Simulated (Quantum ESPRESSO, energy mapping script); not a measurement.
**Spin model of KTiS2 from collinear orders**

How strongly do the moments of KTiS2 couple under PBE+U (3.3 eV), QE, GBRV? The plan is to run several orders and fit a Heisenberg model.

Calculated with Quantum ESPRESSO 7.5; PBE with U = 3.3 eV on Ti d, ortho-atomic projectors; plane waves, U on orthogonalised atomic orbitals unless named otherwise, collinear spin, no spin–orbit coupling.

## (1) The starting structure

Symmetry: R3m, No. 160, trigonal system. The conventional cell has a = 3.650 Å, b = 3.650 Å, c = 22.115 Å, α = 90.00°, β = 90.00°, γ = 120.00°. K has 6 S at 3.10 to 3.15 Å nearest. Nearest to Ti lie 6 S at 2.51 to 2.52 Å. S has 3 Ti at 2.51 Å and 3 K at 3.10 Å nearest. Nearest to S lie 3 Ti at 2.52 Å and 3 K at 3.15 Å. Farther neighbours and most contacts between anions are not listed.

The cell comes from a database of computed structures, and need not be the one that the compound takes in experiment.

A Hubbard U penalises fractional filling of the shell. It raises the cost of virtual hops to the neighbours, so couplings that rest on such hops usually weaken. These runs use Quantum ESPRESSO.

## (2) A first run with parallel moments

One run in the crystal's own cell, under PBE with U = 2.4 eV on Ti d, ortho-atomic projectors, Quantum ESPRESSO with GBRV potentials, shows which elements keep a moment. Transition or f elements with 0.3 μB or more enter the spin model; moments induced on other atoms do not.

The input, pw.in:

```
&control
  calculation = 'scf'
  prefix = 'pw'
  outdir = './tmp/'
  pseudo_dir = './pseudo/'
  verbosity = 'low'
/
&system
  ibrav = 0
  nat = 4
  ntyp = 3
  ecutwfc = 45
  ecutrho = 360
  nbnd = 26
  occupations = 'smearing'
  smearing = 'fd'
  degauss = 0.00367493
  nspin = 2
  starting_magnetization(1) = 0.0833
/
&electrons
  conv_thr = 1.0e-08
  electron_maxstep = 120
  mixing_beta = 0.3
  mixing_mode = 'plain'
/
ATOMIC_SPECIES
  Ti 47.8670 Ti.upf
  K 39.0983 K.upf
  S 32.0600 S.upf
CELL_PARAMETERS angstrom
  1.82503222 1.05368284 7.37177871
  -1.82503222 1.05368284 7.37177871
  0.00000000 -2.10736569 7.37177871
ATOMIC_POSITIONS crystal
  Ti 0.98680100 0.98680100 0.98680100
  K 0.81833100 0.81833100 0.81833100
  S 0.38218800 0.38218800 0.38218800
  S 0.59067900 0.59067900 0.59067900
K_POINTS automatic
  8 8 8 0 0 0
HUBBARD {ortho-atomic}
U Ti-3d 2.4
```

Run with:

```
$ OMP_NUM_THREADS=1 mpirun -n 8 pw.x -nk 8 -in pw.in > pw.out
```

Output:

```text
Program PWSCF v.7.5 starts
[...]
unit-cell volume          =     573.9851 (a.u.)^3
     number of atoms/cell      =            4
[...]
number of electrons       =        33.00
     number of Kohn-Sham states=           26
     kinetic-energy cutoff     =      45.0000  Ry
     charge density cutoff     =     360.0000  Ry
     scf convergence threshold =      1.0E-08
[...]
Exchange-correlation=  SLA  PW   PBX  PBC
[...]
Hubbard projectors: ortho-atomic
     Hubbard parameters of DFT+U (Dudarev formulation) in eV:
[...]
atomic species   magnetization
[...]
6 Sym. Ops. (no inversion) found
[...]
number of k points=    65  Fermi-Dirac smearing, width (Ry)=  0.0037
[...]
Number of occupied Hubbard levels =    1.0000
     Atomic wfc used for Hubbard projectors are orthogonalized
[...]
iteration #  1     ecut=    45.00 Ry     beta= 0.30
[...]
Number of occupied Hubbard levels =    1.9413
[...]
total energy              =    -224.62744058 Ry
     estimated scf accuracy    <       0.49576709 Ry
     total magnetization       =     0.95 Bohr mag/cell
     absolute magnetization    =     1.04 Bohr mag/cell
     iteration #  2     ecut=    45.00 Ry     beta= 0.30
[...]
total energy              =    -224.66883949 Ry
     estimated scf accuracy    <       0.08878020 Ry
     total magnetization       =     1.00 Bohr mag/cell
     absolute magnetization    =     1.16 Bohr mag/cell
     iteration #  3     ecut=    45.00 Ry     beta= 0.30
[...]
total energy              =    -224.68616585 Ry
     estimated scf accuracy    <       0.03122845 Ry
     total magnetization       =     1.00 Bohr mag/cell
     absolute magnetization    =     1.14 Bohr mag/cell
[...]
total energy              =    -224.69043500 Ry
[...]
iteration # 14     ecut=    45.00 Ry     beta= 0.30
[...]
total energy              =    -224.69043508 Ry
     estimated scf accuracy    <       0.00000005 Ry
     total magnetization       =     1.00 Bohr mag/cell
     absolute magnetization    =     1.24 Bohr mag/cell
     iteration # 15     ecut=    45.00 Ry     beta= 0.30
[...]
Magnetic moment per site  (integrated on atomic sphere of radius R)
     atom   1 (R=0.135)  charge=  9.7110  magn=  0.8207
     atom   2 (R=0.167)  charge=  7.8914  magn=  0.0040
     atom   3 (R=0.135)  charge=  4.4676  magn= -0.0441
     atom   4 (R=0.135)  charge=  4.4568  magn= -0.0480
     End of self-consistent calculation
     =================== HUBBARD OCCUPATIONS ===================
     ------------------------ ATOM    1 ------------------------
     Tr[ns(  1)] (up, down, total) =   1.66645  0.60628  2.27273
     Atomic magnetic moment for atom   1 =   1.06018
     SPIN  1
     eigenvalues:
       0.230  0.230  0.385  0.411  0.411
     eigenvectors (columns):
       0.000  0.000 -1.000  0.000 -0.000
      -0.079  0.387  0.000  0.827 -0.400
[...]
occupation matrix ns (before diag.):
[...]
SPIN  2
     eigenvalues:
[...]
eigenvectors (columns):
[...]
occupation matrix ns (before diag.):
[...]
0.000 -0.000  0.081  0.120 -0.000
      -0.000  0.081 -0.000 -0.000  0.120
     Number of occupied Hubbard levels =    2.2727
     Number of k-points >= 100: set verbosity='high' to print the bands.
     the Fermi energy is     8.4531 ev
!    total energy              =    -224.69043511 Ry
     estimated scf accuracy    <          6.5E-09 Ry
     smearing contrib. (-TS)   =      -0.00091292 Ry
     internal energy E=F+TS    =    -224.68952219 Ry
     The total energy is F=E-TS. E is the sum of the following terms:
     one-electron contribution =     -90.93553036 Ry
     hartree contribution      =      56.47759769 Ry
     xc contribution           =     -44.14332865 Ry
     ewald contribution        =    -146.22700289 Ry
     Hubbard energy            =       0.13874202 Ry
     total magnetization       =     1.00 Bohr mag/cell
     absolute magnetization    =     1.24 Bohr mag/cell
     convergence has been achieved in  15 iterations
=------------------------------------------------------------------------------=
   JOB DONE.
=------------------------------------------------------------------------------=
```

Run time: 96 s. Hardware: 8 MPI ranks of Arm Neoverse V2, shared host; peak memory 2.5 GiB; 13 min of CPU time.

Spin moment in the sphere by atom:

| atom | spin moment in the sphere (μB) |
| --- | --- |
| K1 | 0.004 |
| Ti2 | 0.821 |
| S3 | -0.044 |
| S4 | -0.048 |

The run ends ferromagnetic; Ti carries the moments.

## (3) Run 1 (parallel; cell A, 8 atoms)

The parallel order is the zero of energy for this cell and mesh.

The potential files are GBRV's for PBE; pw.x takes the functional from them. The tables below number the atoms in the order of the source structure, while pw.in lists the atoms with a U first.

The input, pw.in:

```
&control
  calculation = 'scf'
  prefix = 'pw'
  outdir = './tmp/'
  pseudo_dir = './pseudo/'
  verbosity = 'low'
/
&system
  ibrav = 0
  nat = 8
  ntyp = 3
  ecutwfc = 45
  ecutrho = 360
  nbnd = 47
  occupations = 'smearing'
  smearing = 'fd'
  degauss = 0.00367493
  nspin = 2
  starting_magnetization(1) = 0.0833
/
&electrons
  conv_thr = 2.0e-08
  electron_maxstep = 120
  mixing_beta = 0.3
  mixing_mode = 'plain'
/
ATOMIC_SPECIES
  Ti 47.8670 Ti.upf
  K 39.0983 K.upf
  S 32.0600 S.upf
CELL_PARAMETERS angstrom
  -3.65006444 0.00000000 0.00000000
  0.00000000 6.32209707 0.00000000
  1.82503222 -1.05368284 -7.37177871
ATOMIC_POSITIONS crystal
  Ti 0.51979850 0.50659950 0.03959700
  Ti 0.01979850 0.00659950 0.03959700
  K 0.77250350 0.59083450 0.54500700
  K 0.27250350 0.09083450 0.54500700
  S 0.42671800 0.80890600 0.85343600
  S 0.92671800 0.30890600 0.85343600
  S 0.11398150 0.70466050 0.22796300
  S 0.61398150 0.20466050 0.22796300
K_POINTS automatic
  10 6 10 0 0 0
HUBBARD {ortho-atomic}
U Ti-3d 3.3
```

Output:

```text
[banner, memory and clock lines left out]
Program PWSCF v.7.5 starts
[...]
unit-cell volume          =    1147.9701 (a.u.)^3
     number of atoms/cell      =            8
[...]
number of electrons       =        66.00
     number of Kohn-Sham states=           47
     kinetic-energy cutoff     =      45.0000  Ry
     charge density cutoff     =     360.0000  Ry
     scf convergence threshold =      2.0E-08
[...]
Exchange-correlation=  SLA  PW   PBX  PBC
[...]
Hubbard projectors: ortho-atomic
     Hubbard parameters of DFT+U (Dudarev formulation) in eV:
[...]
atomic species   magnetization
[...]
2 Sym. Ops. (no inversion) found
[...]
number of k points=   172  Fermi-Dirac smearing, width (Ry)=  0.0037
[...]
Number of occupied Hubbard levels =    2.0000
     Atomic wfc used for Hubbard projectors are orthogonalized
[...]
iteration #  1     ecut=    45.00 Ry     beta= 0.30
[...]
Number of occupied Hubbard levels =    3.7303
[...]
total energy              =    -449.13226236 Ry
     estimated scf accuracy    <       1.02120504 Ry
     total magnetization       =     1.98 Bohr mag/cell
     absolute magnetization    =     2.16 Bohr mag/cell
     iteration #  2     ecut=    45.00 Ry     beta= 0.30
[...]
total energy              =    -449.20899586 Ry
     estimated scf accuracy    <       0.21094335 Ry
     total magnetization       =     2.00 Bohr mag/cell
     absolute magnetization    =     2.40 Bohr mag/cell
     iteration #  3     ecut=    45.00 Ry     beta= 0.30
[...]
total energy              =    -449.26864106 Ry
     estimated scf accuracy    <       0.06257607 Ry
     total magnetization       =     2.00 Bohr mag/cell
     absolute magnetization    =     2.36 Bohr mag/cell
     iteration #  4     ecut=    45.00 Ry     beta= 0.30
[...]
total energy              =    -449.27266349 Ry
     estimated scf accuracy    <       0.02038812 Ry
     total magnetization       =     2.00 Bohr mag/cell
     absolute magnetization    =     2.45 Bohr mag/cell
     iteration #  5     ecut=    45.00 Ry     beta= 0.30
[...]
total energy              =    -449.27205748 Ry
     estimated scf accuracy    <       0.15965945 Ry
     total magnetization       =     2.00 Bohr mag/cell
     absolute magnetization    =     2.48 Bohr mag/cell
     iteration #  6     ecut=    45.00 Ry     beta= 0.30
[...]
total energy              =    -449.27728458 Ry
     estimated scf accuracy    <       0.00661181 Ry
     total magnetization       =     2.00 Bohr mag/cell
     absolute magnetization    =     2.50 Bohr mag/cell
     iteration #  7     ecut=    45.00 Ry     beta= 0.30
[...]
total energy              =    -449.27685266 Ry
     estimated scf accuracy    <       0.00215868 Ry
     total magnetization       =     2.00 Bohr mag/cell
     absolute magnetization    =     2.51 Bohr mag/cell
     iteration #  8     ecut=    45.00 Ry     beta= 0.30
[...]
total energy              =    -449.27782881 Ry
     estimated scf accuracy    <       0.00211830 Ry
     total magnetization       =     2.00 Bohr mag/cell
     absolute magnetization    =     2.55 Bohr mag/cell
     iteration #  9     ecut=    45.00 Ry     beta= 0.30
[...]
total energy              =    -449.27800538 Ry
     estimated scf accuracy    <       0.00028382 Ry
     total magnetization       =     2.00 Bohr mag/cell
     absolute magnetization    =     2.55 Bohr mag/cell
     iteration # 10     ecut=    45.00 Ry     beta= 0.30
[...]
total energy              =    -449.27791548 Ry
     estimated scf accuracy    <       0.00024641 Ry
     total magnetization       =     2.00 Bohr mag/cell
     absolute magnetization    =     2.55 Bohr mag/cell
[...]
total energy              =    -449.27799928 Ry
[...]
iteration # 40     ecut=    45.00 Ry     beta= 0.30
[...]
total energy              =    -449.27799930 Ry
     estimated scf accuracy    <       0.00000007 Ry
     total magnetization       =     2.00 Bohr mag/cell
     absolute magnetization    =     2.59 Bohr mag/cell
     iteration # 41     ecut=    45.00 Ry     beta= 0.30
[...]
total energy              =    -449.27799925 Ry
     estimated scf accuracy    <       0.00000007 Ry
     total magnetization       =     2.00 Bohr mag/cell
     absolute magnetization    =     2.59 Bohr mag/cell
     iteration # 42     ecut=    45.00 Ry     beta= 0.30
[...]
total energy              =    -449.27799927 Ry
     estimated scf accuracy    <       0.00000004 Ry
     total magnetization       =     2.00 Bohr mag/cell
     absolute magnetization    =     2.59 Bohr mag/cell
     iteration # 43     ecut=    45.00 Ry     beta= 0.30
[...]
total energy              =    -449.27799927 Ry
     estimated scf accuracy    <       0.00000004 Ry
     total magnetization       =     2.00 Bohr mag/cell
     absolute magnetization    =     2.59 Bohr mag/cell
     iteration # 44     ecut=    45.00 Ry     beta= 0.30
[...]
Magnetic moment per site  (integrated on atomic sphere of radius R)
     atom   1 (R=0.284)  charge=  9.6968  magn=  0.8489
     atom   2 (R=0.284)  charge=  9.6968  magn=  0.8488
     atom   3 (R=0.350)  charge=  7.8913  magn=  0.0030
     atom   4 (R=0.350)  charge=  7.8913  magn=  0.0030
     atom   5 (R=0.284)  charge=  4.4730  magn= -0.0560
     atom   6 (R=0.284)  charge=  4.4729  magn= -0.0560
     atom   7 (R=0.284)  charge=  4.4620  magn= -0.0602
     atom   8 (R=0.284)  charge=  4.4616  magn= -0.0602
     End of self-consistent calculation
     =================== HUBBARD OCCUPATIONS ===================
     ------------------------ ATOM    1 ------------------------
     Tr[ns(  1)] (up, down, total) =   1.67023  0.57431  2.24453
     Atomic magnetic moment for atom   1 =   1.09592
     SPIN  1
     eigenvalues:
       0.217  0.219  0.393  0.416  0.426
     eigenvectors (columns):
       0.011 -0.000 -0.987  0.159  0.000
      -0.000  0.373 -0.000 -0.000 -0.928
      -0.352 -0.000 -0.153 -0.923  0.000
      -0.936 -0.000  0.046  0.349 -0.000
      -0.000  0.928  0.000  0.000  0.373
     occupation matrix ns (before diag.):
       0.393 -0.000 -0.003  0.003  0.000
      -0.000  0.397 -0.000  0.000 -0.072
      -0.003 -0.000  0.391 -0.065  0.000
       0.003  0.000 -0.065  0.241 -0.000
[...]
SPIN  2
     eigenvalues:
[...]
eigenvectors (columns):
[...]
occupation matrix ns (before diag.):
[...]
------------------------ ATOM    2 ------------------------
     Tr[ns(  2)] (up, down, total) =   1.67006  0.57431  2.24436
     Atomic magnetic moment for atom   2 =   1.09575
     SPIN  1
     eigenvalues:
[...]
eigenvectors (columns):
[...]
occupation matrix ns (before diag.):
[...]
SPIN  2
     eigenvalues:
[...]
eigenvectors (columns):
[...]
occupation matrix ns (before diag.):
       0.044  0.000  0.000  0.000  0.000
       0.000  0.151  0.000 -0.000  0.080
       0.000  0.000  0.151  0.080  0.000
       0.000 -0.000  0.080  0.114 -0.000
       0.000  0.080  0.000 -0.000  0.114
     Number of occupied Hubbard levels =    4.4889
     Number of k-points >= 100: set verbosity='high' to print the bands.
     the Fermi energy is     8.4149 ev
!    total energy              =    -449.27799928 Ry
     estimated scf accuracy    <       0.00000002 Ry
     smearing contrib. (-TS)   =      -0.00160093 Ry
     internal energy E=F+TS    =    -449.27639836 Ry
     The total energy is F=E-TS. E is the sum of the following terms:
     one-electron contribution =    -181.70722659 Ry
     hartree contribution      =     112.79295582 Ry
     xc contribution           =     -88.28211946 Ry
     ewald contribution        =    -292.45400565 Ry
     Hubbard energy            =       0.37399752 Ry
     total magnetization       =     2.00 Bohr mag/cell
     absolute magnetization    =     2.59 Bohr mag/cell
     convergence has been achieved in  44 iterations
```

Run time: 15 min. Hardware: 8 MPI ranks; peak memory 3.3 GiB.

Spin moment in the sphere by atom:

| atom | spin moment in the sphere (μB) |
| --- | --- |
| K1 | 0.003 |
| K2 | 0.003 |
| Ti3 | 0.849 |
| Ti4 | 0.849 |
| S5 | -0.056 |
| S6 | -0.056 |
| S7 | -0.060 |
| S8 | -0.060 |

The run ends ferromagnetic.

(Part 1 of 2 ends here.)

[Logs and program files are shortened in this print: banners, set-up blocks, solver, clock and traceback lines can be left out without a mark of their own.]

[Logs are printed without paths, hosts, clocks, repeated set-up lines and the standing remarks that a program may print on its own settings, such as how far it seeks lower states.]

[Hosts, paths, dates, database ids (printed as entryN), source tags and the programs' standing remarks are cut or masked in the printed files.]

[Where a cell is said to come from a database of computed structures, the database is the Materials Project.]
